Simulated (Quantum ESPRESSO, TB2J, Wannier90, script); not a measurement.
# GaNi3: a test of exchange couplings that could not be completed, part 2 of 2

Aim: exchange couplings of GaNi3 from a Wannier model, and a test of them on the energies of other orders.

Quantum ESPRESSO, Wannier90 and TB2J; PBE, plane waves, collinear spins.

So far. Step 2 (The magnetic state): The largest moment ends at 0.27 μB, far under the largest typed one.

**7. Couplings by TB2J**

Command:

```sh
$ OMP_NUM_THREADS=1 wann2J.py --posfile POSCAR --efermi 18.5783 --kmesh 7 7 7 --elements Ni --prefix_up w_up --prefix_down w_dn --emin -12.1 --nz 60 --rcut 8 --np 1 --output_path TB2J_results > tb2j.out
```

Numbers of over 12 decimals in the logs are rounded to 6 here.

The program printed:

```text
TB2J version 0.9.22
Copyright (C) 2018-2026  TB2J group.
This software is distributed with the 2-Clause BSD License, without any warranty. For more details, see the LICENSE file delivered with this software.
Reading atomic structure from file ./POSCAR.
Reading Wannier90 hamiltonian: spin up.
Reading Wannier90 hamiltonian: spin down.
Starting to calculate exchange.
Using CPU for calculation.
starting to prepare eigenvalues and eigenvectors for 343 k-points...
Finished preparing eigenvalues and eigenvectors.
starting to prepare eigenvalues and eigenvectors for 343 k-points...
Finished preparing eigenvalues and eigenvectors.
A gap is found at -12.026575, set emin to it.
Green's function Calculation started.
All calculation finished. The results are in TB2J_results directory.
```

The first shells as TB2J gives them (meV; mean, least and largest), not tested:

```csv
pair,distance (Å),pairs,mean,least,largest
Ni-Ni,2.501,24,0.762,0.762,0.762
Ni-Ni,3.537,18,0.164,0.0696,0.212
Ni-Ni,4.331,48,0.118,0.117,0.118
Ni-Ni,5.001,36,0.0827,0.0714,0.105
Ni-Ni,5.592,48,0.0111,0.0107,0.0116
```

**8. Order ferro +++**

The input, order.in:

```
&control
  calculation = 'scf', prefix = 'w', outdir = './tmp', pseudo_dir = './pseudo'
/
&system
  ibrav = 0, nat = 4, ntyp = 2
  ecutwfc = 83
  occupations = 'smearing', smearing = 'fd', degauss = 0.003675
  nspin = 2
  starting_magnetization(2) = 0.083
/
&electrons
  conv_thr = 1e-07, mixing_beta = 0.25, mixing_mode = 'local-TF', electron_maxstep = 100
/
CELL_PARAMETERS angstrom
 3.53653842 0.00000000 0.00000000
 0.00000000 3.53653842 0.00000000
 0.00000000 0.00000000 3.53653842
ATOMIC_SPECIES
 Ga 1.0 Ga.upf
 Ni 1.0 Ni.upf
ATOMIC_POSITIONS crystal
 Ga 0.00000000 0.00000000 0.00000000
 Ni 0.50000000 0.00000000 0.50000000
 Ni 0.00000000 0.50000000 0.50000000
 Ni 0.50000000 0.50000000 0.00000000
K_POINTS automatic
 9 9 9 0 0 0
```

Command:

```sh
$ OMP_NUM_THREADS=1 mpirun -n 4 pw.x -nk 4 -in order.in > order.out
```

The program printed:

```text
[excerpt: banner, timings and solver notes left out]
[banner, memory and clock lines left out]
     bravais-lattice index     =            0
     lattice parameter (alat)  =       6.6831  a.u.
     unit-cell volume          =     298.4913 (a.u.)^3
     number of atoms/cell      =            4
     number of atomic types    =            2
     number of electrons       =        67.00
[...]
xc contribution           =    -170.73317249 Ry
     ewald contribution        =    -776.23363662 Ry
     total magnetization       =     0.77 Bohr mag/cell
     absolute magnetization    =     0.96 Bohr mag/cell
     convergence has been achieved in   9 iterations
     XML data file, charge density, pseudopotentials, collected wavefunctions
                                        0.00s GPU  (     589 calls)
                                        0.00s GPU  (     589 calls)
[key lines of the parts left out:]
!    total energy              =   -1159.75838401 Ry
the Fermi energy is    18.5691 ev
```

Elapsed: 38 s, on 4 MPI ranks; 2.5 min of CPU time.

The run ends ferromagnetic, with a largest moment of 0.29 μB and 0.001 eV an atom from the first run.

**9. Order antiferro q=(0,0,1/2) +−−++−**

The input, order.in:

```
&control
  calculation = 'scf', prefix = 'w', outdir = './tmp', pseudo_dir = './pseudo'
/
&system
  ibrav = 0, nat = 8, ntyp = 3
  ecutwfc = 83
  occupations = 'smearing', smearing = 'fd', degauss = 0.003675
  nspin = 2
  starting_magnetization(2) = 0.083
  starting_magnetization(3) = -0.083
/
&electrons
  conv_thr = 1e-07, mixing_beta = 0.25, mixing_mode = 'local-TF', electron_maxstep = 100
/
CELL_PARAMETERS angstrom
 3.53653842 0.00000000 0.00000000
 0.00000000 3.53653842 0.00000000
 0.00000000 0.00000000 7.07307685
ATOMIC_SPECIES
 Ga 1.0 Ga.upf
 Ni1 1.0 Ni.upf
 Ni2 1.0 Ni.upf
ATOMIC_POSITIONS crystal
 Ga 0.00000000 0.00000000 0.00000000
 Ga 0.00000000 0.00000000 0.50000000
 Ni1 0.50000000 0.00000000 0.25000000
 Ni2 0.50000000 0.00000000 0.75000000
 Ni2 0.00000000 0.50000000 0.25000000
 Ni1 0.00000000 0.50000000 0.75000000
 Ni1 0.50000000 0.50000000 0.00000000
 Ni2 0.50000000 0.50000000 0.50000000
K_POINTS automatic
 9 9 5 0 0 0
```

The program printed:

```text
[excerpt: banner, timings and solver notes left out]
[banner, memory and clock lines left out]
     bravais-lattice index     =            0
     lattice parameter (alat)  =       6.6831  a.u.
     unit-cell volume          =     596.9827 (a.u.)^3
     number of atoms/cell      =            8
     number of atomic types    =            3
     number of electrons       =       134.00
[...]
xc contribution           =    -341.45854628 Ry
     ewald contribution        =   -1552.46727250 Ry
     total magnetization       =    -0.00 Bohr mag/cell
     absolute magnetization    =     0.00 Bohr mag/cell
     convergence has been achieved in  13 iterations
     XML data file, charge density, pseudopotentials, collected wavefunctions
                                        0.00s GPU  (    1019 calls)
                                        0.00s GPU  (    1019 calls)
[key lines of the parts left out:]
!    total energy              =   -2319.51426575 Ry
the Fermi energy is    18.5275 ev
```

The job ended after 5.4 min (4 MPI ranks; 22 min of CPU time).

The run ends non-magnetic, with a largest moment of 0.00 μB and 0.006 eV an atom from the first run.

**10. Order antiferro q=(0,0,1/2) +−+−+−**

order.in, as its differences from that of step 9:

```diff
@@ -27,4 +27,4 @@
  Ni2 0.50000000 0.00000000 0.75000000
- Ni2 0.00000000 0.50000000 0.25000000
- Ni1 0.00000000 0.50000000 0.75000000
+ Ni1 0.00000000 0.50000000 0.25000000
+ Ni2 0.00000000 0.50000000 0.75000000
  Ni1 0.50000000 0.50000000 0.00000000
```

The program printed:

```text
[excerpt: banner, timings and solver notes left out]
[banner, memory and clock lines left out]
     bravais-lattice index     =            0
     lattice parameter (alat)  =       6.6831  a.u.
     unit-cell volume          =     596.9827 (a.u.)^3
     number of atoms/cell      =            8
     number of atomic types    =            3
     number of electrons       =       134.00
[...]
xc contribution           =    -341.45844737 Ry
     ewald contribution        =   -1552.46727250 Ry
     total magnetization       =     0.00 Bohr mag/cell
     absolute magnetization    =     0.01 Bohr mag/cell
     convergence has been achieved in  16 iterations
     XML data file, charge density, pseudopotentials, collected wavefunctions
                                        0.00s GPU  (    1252 calls)
                                        0.00s GPU  (    1252 calls)
[key lines of the parts left out:]
!    total energy              =   -2319.51426574 Ry
the Fermi energy is    18.5275 ev
```

The job ended after 6.7 min (4 MPI ranks).

The run ends non-magnetic, with a largest moment of 0.00 μB and 0.006 eV an atom from the first run.

**11. What came out**

- test of the couplings: not completed

Fewer than two orders converged with their typed signs and full moments, so there is no difference of energies to predict.

[Logs and program files are shortened in this print: banners, set-up blocks, solver, clock and traceback lines can be left out without a mark of their own.]

[Logs are printed without paths, hosts, clocks, repeated set-up lines and the standing remarks that a program may print on its own settings, such as how far it seeks lower states.]

[Hosts, paths, dates, database ids (printed as entryN), source tags and the programs' standing remarks are cut or masked in the printed files.]

[Where a cell is said to come from a database of computed structures, the database is the Materials Project.]

[Lattice constants of own cells that a recipe calls measured were typed without a cited source.]

[This study's Quantum ESPRESSO runs used version 7.5.]
